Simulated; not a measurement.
# HfSeS (model structure): what the settings do to the optical spectrum

Aim: to see which settings the spectrum of HfSeS (model structure) depends on, and what each costs. The cell was made here by substitution or stacking, whether or not such a phase is known.

Main program and level: unnamed code; DFT, PBE, plane-wave PAW, default files, scalar-relativistic, independent-particle optical response without local fields.

## 1. The starting structure

The cell holds 3 atoms: 1 Hf, 1 Se and 1 S. Its edges and angles: a = 3.750 Å, b = 6.495 Å, c = 29.795 Å, α = 90.0°, β = 90.0°, γ = 150.0°. All Zr replaced by Hf in a single layer of ZrSeS. Vacuum lies along c. The height across the vacuum is the one that the program set for its solve, not the one typed.

## 2. Relaxation

Spectra hang on bond lengths, so the cell is first brought to its minimum.

This step: DFT, PBE, plane-wave PAW, default files, scalar-relativistic, relaxation.

The input, input.yaml:

```yaml
crystal:
  lattice:
    - [3.75002383, 0.0, 0.0]
    - [-5.62503575, 3.2476159, 0.0]
    - [0.0, 0.0, 18.99728789]
  atoms:
    - { symbol: Hf, position: [0.0, 0.0, 0.49384164] }
    - { symbol: Se, position: [0.0, 0.66666667, 0.57888726] }
    - { symbol: S, position: [0.0, 0.33333333, 0.42111274] }
  periodic: [true, true, false]
kpoints:
  mp_grid: { grid: [14, 14, 1] }
scf:
  occupations: { method: fermi_dirac, width: 0.05 }
hamiltonian:
  xc: pbe
  pseudopotentials: { kind: paw }
output:
  forces: true
  stress: true
relax:
  f_tol: 0.02
  max_steps: 50
  cell: {}
```

On the command line:

```bash
dft run input.yaml --threads 4 --pin off --max-ram 8192MiB --backend cpu --events-out ev --progress --plain --runs-dir out
```

Numbers of over 12 decimals in the logs are rounded to 6 here.

Output:

```text
[...]
F+E_penalty+E_count = -22096.87037435 eV   max|allowed force component| = 2.570e-4 eV/Å   (the final SCF, on the basis selected at the relaxed cell)
  cell:  # Å, volume = 355.3886 Å³
    - [3.711230, 2.8568884867358685e-9, 0]
    - [-5.566845, 3.214019, 0]
    - [0, 0, 29.794576]
  atoms:
    - { symbol: Hf, position: [0, 0, 0.314844] }
    - { symbol: Se, position: [2.220446049250313e-16, 0.666667, 0.369472] }
    - { symbol: S, position: [5.551115123125783e-17, 0.333333, 0.268170] }
[key lines of the parts left out:]
SCF converged after 7 iterations
Free energy (F): -22096.870374 eV
Fermi energy:    -5.411186 eV
P = ½ c Tr σ = -0.0026 N/m
```

Run time: 21 s. Hardware: 4 threads of AMD EPYC 7R13 (Zen 3), shared host; peak memory 0.89 GiB.

With the open boundary the program solves in a cell lengthened to 29.8 Å along the normal; volumes below are of that cell.

The steps of the relaxation:

| step | energy less that of the first step (eV) | largest force component (eV/Å) | volume (Å³) |
| --- | --- | --- | --- |
| 1 | 0.0000 | 0.0925 | 362.86 |
| 2 | -0.0075 | 0.0662 | 355.72 |
| 3 | -0.0073 | 0.0867 | 354.50 |
| 4 | -0.0078 | 0.0003 | 355.39 |
| 5* | -0.0076 | 0.0003 | 355.39 |

Relaxation steps marked * repeat the geometry before them on a plane-wave basis chosen anew for their cell, so energy and pressure can jump there. Relaxation step 3 was tried and not accepted.

The run keeps the 6 symmetry operations that it works with, so distortions that break them were not tested.

| cell as run | before | after | change |
| --- | --- | --- | --- |
| a (Å) | 3.750 | 3.711 | -1.0 % |
| b (Å) | 6.495 | 6.428 | -1.0 % |

The atoms that moved most (Å, along periodic axes as changes of fractional coordinates times the final cell, across vacuum about the mean position):

| atom | dx | dy | dz | length |
| --- | --- | --- | --- | --- |
| Se2 | 0.000 | 0.000 | 0.011 | 0.011 |
| S3 | 0.000 | 0.000 | -0.010 | 0.010 |

Final coordinates:

```cif
data_structure
_symmetry_space_group_name_H-M 'P 1'
_symmetry_Int_Tables_number 1
_cell_length_a 3.7112
_cell_length_b 6.4280
_cell_length_c 29.7946
_cell_angle_alpha 90.000
_cell_angle_beta 90.000
_cell_angle_gamma 150.000
_cell_volume 355.39
loop_
_atom_site_label
_atom_site_type_symbol
_atom_site_fract_x
_atom_site_fract_y
_atom_site_fract_z
_atom_site_occupancy
Hf1 Hf 0.00000 0.00000 0.31484 1
Se2 Se 0.00000 0.66667 0.36947 1
S3 S 0.00000 0.33333 0.26817 1
```

The relaxation ends with a largest force component of 2.6e-4 eV/Å.

## 3. Spectrum

With the density converged, the vertical transitions are summed over the zone.

This step: DFT, PBE, plane-wave PAW, default files, scalar-relativistic, independent-particle optical response without local fields.

The input, input.yaml:

```yaml
crystal:
  lattice:
    - [3.7112297836, 2.9e-09, 0.0]
    - [-5.5668446779, 3.2140192676, 0.0]
    - [0.0, 0.0, 29.7945759563]
  atoms:
    - { symbol: Hf, position: [0.0, 0.0, 0.3148443098] }
    - { symbol: Se, position: [0.0, 0.6666666667, 0.3694720829] }
    - { symbol: S, position: [0.0, 0.3333333333, 0.2681703867] }
  periodic: [true, true, false]
kpoints:
  mp_grid: { grid: [14, 14, 1] }
scf:
  occupations: { method: fixed }
hamiltonian:
  xc: pbe
  pseudopotentials: { kind: paw }
output:
  optics:
    e_range: [0, 20]
    de: 0.05
    sigma: 0.1
    nscf_kmesh: { grid: [27, 27, 1] }
    bands: { spectra_wanted_up_to: 20 }
```

Output:

```text
[...]
Crystal: 3 atoms, lattice volume = 355.389 Å³
Basis set: ecut = 420 eV, 6987 PW (Γ)
Bands: 29, of which v1, the nominal top of the filled ones, is band 24 counted from 1 (23 counted from 0)
[...]
k-points: 24 of 196 (time reversal used)
[...]
SCF 1 converged in 11 iterations: F = -22096.870417 eV  dr2 = 6.03e-12
[...]
SCF converged after 11 iterations
Free energy (F): -22096.870417 eV
[...]
Fermi energy:    -5.801105 eV
[...]
(head of the table of spectra)
# eps_inf(xx yy zz) = 3.400860 3.400860 2.225532
# eps_inf_bands = all
# eps_inf_summed_bands(xx yy zz) = 3.393094 3.393094 2.217807
# eps_inf_completed(xx yy zz) = 3.400860 3.400860 2.225532
# k_sum = mesh_cells
# eps2_relative_error = 0.0005
# eps_inf_relative_error = 0.0040
# f_sum_n_eff(xx yy zz) = 23.353864 23.353864 23.359799 of n_electrons = 48.000000
# f_sum_n_eff_momentum_only(xx yy zz) = 22.972539 22.972539 22.986625
# n_bands = 123
# n_bands_set_by = photon_energy
# valid_up_to_ev = 26.924996
# evaluated_top_ev = 93.750000
# all_electron_strengths = true
# band_completion = completed
# lanczos_steps = 4
# wanted_up_to_ev = 20.000000
# change_inside_cells = 0.0001 (estimated)
```

It took 2.8 min on 4 threads; peak memory 3 GiB.

Read-outs, printed or worked out from the files:

```
static polarisability along x                         : 5.692 Å
onset (0.5 % absorbance, or the direct gap if higher) : 1.626 eV
strongest absorbance peak                             : 2.132 eV
peak absorbance                                       : 21.48 %
least direct gap on the mesh                          : 1.626 eV
bands summed                                          : 123
spectra valid up to                                   : 26.92 eV
program's estimate of the k-sum error in Im epsilon   : 0.05 %
electrons in the f-sum                                : 23.35
```

The absorbance of the free sheet, E ∥ x or y has structure finer than the step of the table below, so its rows give means over 0.5 eV, whole bins alone (the curve runs from 0 to 20 eV). Peaks (eV: height): 2.15: 21.3, 5.10: 17.0, 6.15: 17.9, 6.60: 15.7, 12.05: 8.57.

The absorbance of the free sheet, E ∥ x or y by photon energy; means over each step:

| photon energy (eV) | absorbance of the free sheet, E ∥ x or y (%) |
| --- | --- |
| 1.0 | 0 |
| 1.5 | 0.953 |
| 2.0 | 13.6 |
| 2.5 | 9.49 |
| 3.0 | 3.87 |
| 3.5 | 3.16 |
| 4.0 | 4.57 |
| 4.5 | 7.28 |
| 5.0 | 12.6 |
| 5.5 | 13.3 |
| 6.0 | 15.5 |
| 6.5 | 14.2 |
| 7.0 | 12.9 |
| 7.5 | 10.1 |
| 8.0 | 10.5 |
| 8.5 | 9.75 |
| 9.0 | 9.51 |
| 9.5 | 10.1 |
| 10.0 | 8.55 |
| 10.5 | 7.09 |
| 11.0 | 5.68 |
| 11.5 | 7.54 |
| 12.0 | 7.56 |
| 12.5 | 7.69 |
| 13.0 | 6.84 |
| 13.5 | 6.49 |
| 14.0 | 6.17 |
| 14.5 | 4.77 |
| 15.0 | 5.05 |
| 15.5 | 4.31 |
| 16.0 | 4.48 |
| 16.5 | 2.42 |
| 17.0 | 2.84 |
| 17.5 | 2.71 |
| 18.0 | 2.06 |
| 18.5 | 1.71 |
| 19.0 | 1.68 |
| 19.5 | 1.35 |

## 4. Functional PBEsol

Another local or semilocal functional on the same cell shows how much of the result is the choice of functional.

This step: DFT, PBEsol, plane-wave PAW, default files, scalar-relativistic, independent-particle optical response without local fields.

input.yaml, as its differences from that of step 3:

```diff
@@ -15,3 +15,3 @@
 hamiltonian:
-  xc: pbe
+  xc: pbesol
   pseudopotentials: { kind: paw }
```

Output:

```text
[...]
Crystal: 3 atoms, lattice volume = 355.389 Å³
Basis set: ecut = 420 eV, 6987 PW (Γ)
Bands: 29, of which v1, the nominal top of the filled ones, is band 24 counted from 1 (23 counted from 0)
[...]
k-points: 24 of 196 (time reversal used)
[...]
SCF 1 converged in 13 iterations: F = -21911.421406 eV  dr2 = 1.29e-12
[...]
SCF converged after 13 iterations
Free energy (F): -21911.421406 eV
[...]
Fermi energy:    -5.817796 eV
[...]
(head of the table of spectra)
# eps_inf(xx yy zz) = 3.531527 3.531527 2.242062
# eps_inf_bands = all
# eps_inf_summed_bands(xx yy zz) = 3.523713 3.523713 2.234293
# eps_inf_completed(xx yy zz) = 3.531527 3.531527 2.242062
# k_sum = mesh_cells
# eps2_relative_error = 0.0006
# eps_inf_relative_error = 0.0040
# f_sum_n_eff(xx yy zz) = 23.335441 23.335441 23.343686 of n_electrons = 48.000000
# f_sum_n_eff_momentum_only(xx yy zz) = 22.976237 22.976237 22.990200
# n_bands = 122
# n_bands_set_by = photon_energy
# valid_up_to_ev = 26.744672
# evaluated_top_ev = 93.500000
# all_electron_strengths = true
# band_completion = completed
# lanczos_steps = 4
# wanted_up_to_ev = 20.000000
# change_inside_cells = 0.0001 (estimated)
```

Run time: 2.8 min. Hardware: 4 threads; peak memory 3 GiB; 11 min of CPU time.

Numbers from this step:

| Quantity | Value |
| --- | --- |
| static polarisability along x | 6.002 Å |
| onset (0.5 % absorbance, or the direct gap if higher) | 1.561 eV |
| strongest absorbance peak | 2.074 eV |
| peak absorbance | 21.74 % |
| least direct gap on the mesh | 1.561 eV |
| bands summed | 122 |
| spectra valid up to | 26.74 eV |
| program's estimate of the k-sum error in Im epsilon | 0.06 % |
| electrons in the f-sum | 23.34 |

The absorbance of the free sheet has structure finer than the step of the table below, so its rows give means over 1 eV, whole bins alone (the curve runs from 0 to 20 eV). Peaks (eV: height): base run 2.1: 21.3, 5.1: 17.0, 6.2: 17.9, 6.6: 15.7, 12.1: 8.57; functional PBEsol 2.0: 21.5, 5.1: 17.0, 6.1: 17.8, 12.0: 8.60.

The runs together. The absorbance of the free sheet by photon energy; means over each step:

| photon energy (eV) | base run (%) | functional PBEsol (%) |
| --- | --- | --- |
| 1 | 0.00424 | 0.0289 |
| 2 | 10.3 | 11.0 |
| 3 | 4.33 | 4.06 |
| 4 | 4.91 | 5.24 |
| 5 | 11.5 | 11.7 |
| 6 | 14.5 | 14.6 |
| 7 | 12.6 | 12.6 |
| 8 | 10.3 | 10.5 |
| 9 | 9.72 | 9.69 |
| 10 | 8.50 | 8.22 |
| 11 | 6.34 | 6.35 |
| 12 | 7.72 | 7.60 |
| 13 | 7.11 | 6.94 |
| 14 | 5.76 | 5.61 |
| 15 | 4.81 | 4.76 |
| 16 | 3.89 | 3.70 |
| 17 | 2.77 | 2.73 |
| 18 | 2.11 | 2.04 |
| 19 | 1.60 | 1.58 |

The static polarisability goes from 5.69 to 6.00 Å, the least direct gap goes from 1.63 to 1.56 eV, the onset goes from 1.63 to 1.56 eV and the strongest peak goes from 2.13 to 2.07 eV, at about the same cost.

## 5. Another setting tried

In this try the input is made faulty on purpose, to show what that does.

This step: DFT, PBE, plane-wave PAW, default files, scalar-relativistic, independent-particle optical response without local fields.

input.yaml, as its differences from that of step 4:

```diff
@@ -14,4 +14,5 @@
   occupations: { method: fixed }
+  max_iter: 60
 hamiltonian:
-  xc: pbesol
+  xc: pbe
   pseudopotentials: { kind: paw }
@@ -24 +25,2 @@
     bands: { spectra_wanted_up_to: 20 }
+    scheme: lorentzian
```

Output:

```text
Error: YAML parse error: error: line 26 column 5: unknown variant `lorentzian`, expected one of fermi_dirac, gaussian, methfessel_paxton
  --> <input>:26:5
   |
24 |     nscf_kmesh: { grid: [27, 27, 1] }
25 |     bands: { spectra_wanted_up_to: 20 }
26 |     scheme: lorentzian
   |     ^ unknown variant `lorentzian`, expected one of fermi_dirac, gaussian, methfessel_paxton
```

Run time: 0.03 s. Hardware: 4 threads; peak memory 0.032 GiB.

The run ended with an error.

The program's message: “Error: YAML parse error: error: line 26 column 5: unknown variant `lorentzian`, expected one of fermi_dirac, gaussian, methfessel_paxton”

The change that led to it: output.optics.scheme = "lorentzian".

The cure is to go back to the base run's input.

## 6. Second-order susceptibility

Perturbation theory gives the static χ(2) as a third derivative of the energy, with local fields and without empty bands; it vanishes with a centre of inversion.

This step: DFT, PBE, plane-wave PAW, default files, scalar-relativistic, static second-order response by perturbation theory.

input.yaml, the sections that differ from step 5:

```yaml
scf:
  occupations: { method: fixed }
dielectric:
  raman: true
# crystal, kpoints, hamiltonian: as in step 5
# output: removed
```

Output:

```text
Engine: dft, x86_64-unknown-linux-gnu
Pseudopotentials: kind: paw
Pseudopotential: Hf, paw, valence charge 26, recommended cutoff 420 eV (normal), Hf.paw
Pseudopotential: Se, paw, valence charge 16, recommended cutoff 420 eV (normal), Se.paw
Pseudopotential: S, paw, valence charge 6, recommended cutoff 420 eV (normal), S.paw
Functional definition: PBE
  parameter kappa = 0.804
  parameter beta = 0.066725
  exchange = pbe_x(kappa = kappa, mu = beta*pi^2/3)
  correlation = pbe_c(beta = beta)
Crystal: 3 atoms, lattice volume = 355.389 Å³
Basis set: ecut = 420 eV, 6987 PW (Γ), exchange–correlation on 50×150×400 points (8 copies of the dense FFT grid, shifted against one another)
Bands: 29, of which v1, the nominal top of the filled ones, is band 24 counted from 1 (23 counted from 0)
Symmetry: 6 space group operations
k-points: 57 of 196 (irreducible under 2 space group operations, time reversal used)
Non-local potential: Hf, projectors of the file, l = 0: 3, l = 1: 2, l = 2: 2, l = 3: 3
Non-local potential: Se, projectors of the file, l = 0: 2, l = 1: 2, l = 2: 3, l = 3: 1
Non-local potential: S, projectors of the file, l = 0: 2, l = 1: 2, l = 2: 2
PAW form: soft (Blöchl's): semilocal exchange-correlation on the pseudo side does not see the compensation charge
PAW one-centre angular grid: Hf, 590 points (default); XC on 64 Gauss nodes
PAW one-centre angular grid: Se, 590 points (default); XC on 64 Gauss nodes
PAW one-centre angular grid: S, 110 points (default); XC on 64 Gauss nodes
Initial density: superposition of atomic densities (neutral atoms: chi_scale 0, normalization atom), corrected by the library's trained network
Initial wavefunctions: pseudopotential atomic-orbital guess
Functional: x = pbe(κ = 0.804, μ = 0.219515), c = pbe(β = 0.066725)
SCF iter   1: F=—  HF=-22096.869418 eV  |F-HF|=—  |Δ(HF+E_count)|=         —  Δρ=9.57e-4  dr2=2.47e-2  ethr=1.77e-3  ⟨swp⟩=6.8  Hψ=7434  notcnv=0  defer=160
preconditioner: auto → Resta (q_TF=auto, 1.954 Å⁻¹)  ε∞=1.8  [insulator: Δε(μ)=0.855 eV  Ē_g=12.008 eV  n_scr=18 (ndim 8)  ℏωp=10.8 eV  f_vac=0.781  ε∞_Penn≈1.8  vacuum switching on, ρ_ref=1.0e-2 e/Å³]
SCF iter   2: F=—  HF=-22096.876380 eV  |F-HF|=—  |Δ(HF+E_count)|=   6.96e-3  Δρ=1.35e-3  dr2=6.02e-2  ethr=5.15e-5  ⟨swp⟩=4.5  Hψ=4446  notcnv=0  defer=171
SCF iter   3: F=—  HF=-22096.869937 eV  |F-HF|=—  |Δ(HF+E_count)|=   6.44e-3  Δρ=3.10e-4  dr2=3.61e-4  ethr=5.15e-5  ⟨swp⟩=3.7  Hψ=2322  notcnv=0  defer=171
SCF iter   4: F=—  HF=-22096.870456 eV  |F-HF|=—  |Δ(HF+E_count)|=   5.19e-4  Δρ=1.00e-4  dr2=3.58e-5  ethr=7.52e-7  ⟨swp⟩=4.0  Hψ=4202  notcnv=0  defer=171
SCF iter   5: F=—  HF=-22096.870495 eV  |F-HF|=—  |Δ(HF+E_count)|=   3.87e-5  Δρ=3.82e-5  dr2=8.29e-6  ethr=7.46e-8  ⟨swp⟩=2.7  Hψ=3294  notcnv=0  defer=171
SCF iter   6: F=—  HF=-22096.870498 eV  |F-HF|=—  |Δ(HF+E_count)|=   3.30e-6  Δρ=1.79e-5  dr2=2.56e-6  ethr=1.73e-8  ⟨swp⟩=3.6  Hψ=3913  notcnv=0  defer=168
SCF iter   7: F=—  HF=-22096.870373 eV  |F-HF|=—  |Δ(HF+E_count)|=   1.25e-4  Δρ=6.75e-6  dr2=2.12e-7  ethr=5.34e-9  ⟨swp⟩=2.1  Hψ=2129  notcnv=0  defer=163
SCF iter   8: F=—  HF=-22096.870373 eV  |F-HF|=—  |Δ(HF+E_count)|=   1.05e-7  Δρ=2.55e-6  dr2=3.90e-8  ethr=4.42e-10  ⟨swp⟩=3.0  Hψ=3383  notcnv=0  defer=161
SCF iter   9: F=—  HF=-22096.870373 eV  |F-HF|=—  |Δ(HF+E_count)|=   2.54e-8  Δρ=6.01e-7  dr2=1.28e-9  ethr=8.12e-11  ⟨swp⟩=3.0  Hψ=2693  notcnv=0  defer=161
SCF iter  10: F=-22096.870373 eV  HF=-22096.870373 eV  |F-HF|=1.24e-9  |Δ(HF+E_count)|=   1.02e-8  Δρ=1.58e-7  dr2=5.93e-11  ethr=1.00e-12  ⟨swp⟩=16.9  Hψ=10533  notcnv=0
SCF 1 converged in 10 iterations: F = -22096.870373 eV  dr2 = 5.93e-11
[...]
NSCF: frozen V_eff on 1 k-points
DFPT response loops at Γ: preconditioner auto → none (the input reference at scf.mixing.eps_inf says where Resta's filter doesn't serve); β = 0.50; Broyden in place of MSR1
── the response to a field inside a basis, on 26×16×2 k-points: an SCF that follows is theirs, and a resumed run solves both again ──
Bands: 25, of which v1, the nominal top of the filled ones, is band 24 counted from 1 (23 counted from 0)
k-points: 416
[...]
Eigensolver: Dense (416 Hₖ)
[...]
SCF 1 converged in 8 iterations: F = -22096.860876 eV  dr2 = 8.23e-12
DFPT response loops at Γ: mixed as the last ones told, above
DFPT response loops at Γ: mixed as the last ones told, above
```

The job ended after 25 min (4 threads; peak memory 5.5 GiB).

The column dr2 measures how far the density is from self-consistency, as an energy; F and HF (Harris–Foulkes) agree once it is small.

The run was cut off at the time limit after its SCF cycle had converged; no result of it is taken.

(Continued in part 2 of 2.)

[Logs are printed without paths, hosts, clocks, repeated set-up lines and the standing remarks that a program may print on its own settings, such as how far it seeks lower states.]

[Hosts, paths, dates, database ids (printed as entryN), source tags and the programs' standing remarks are cut or masked in the printed files.]
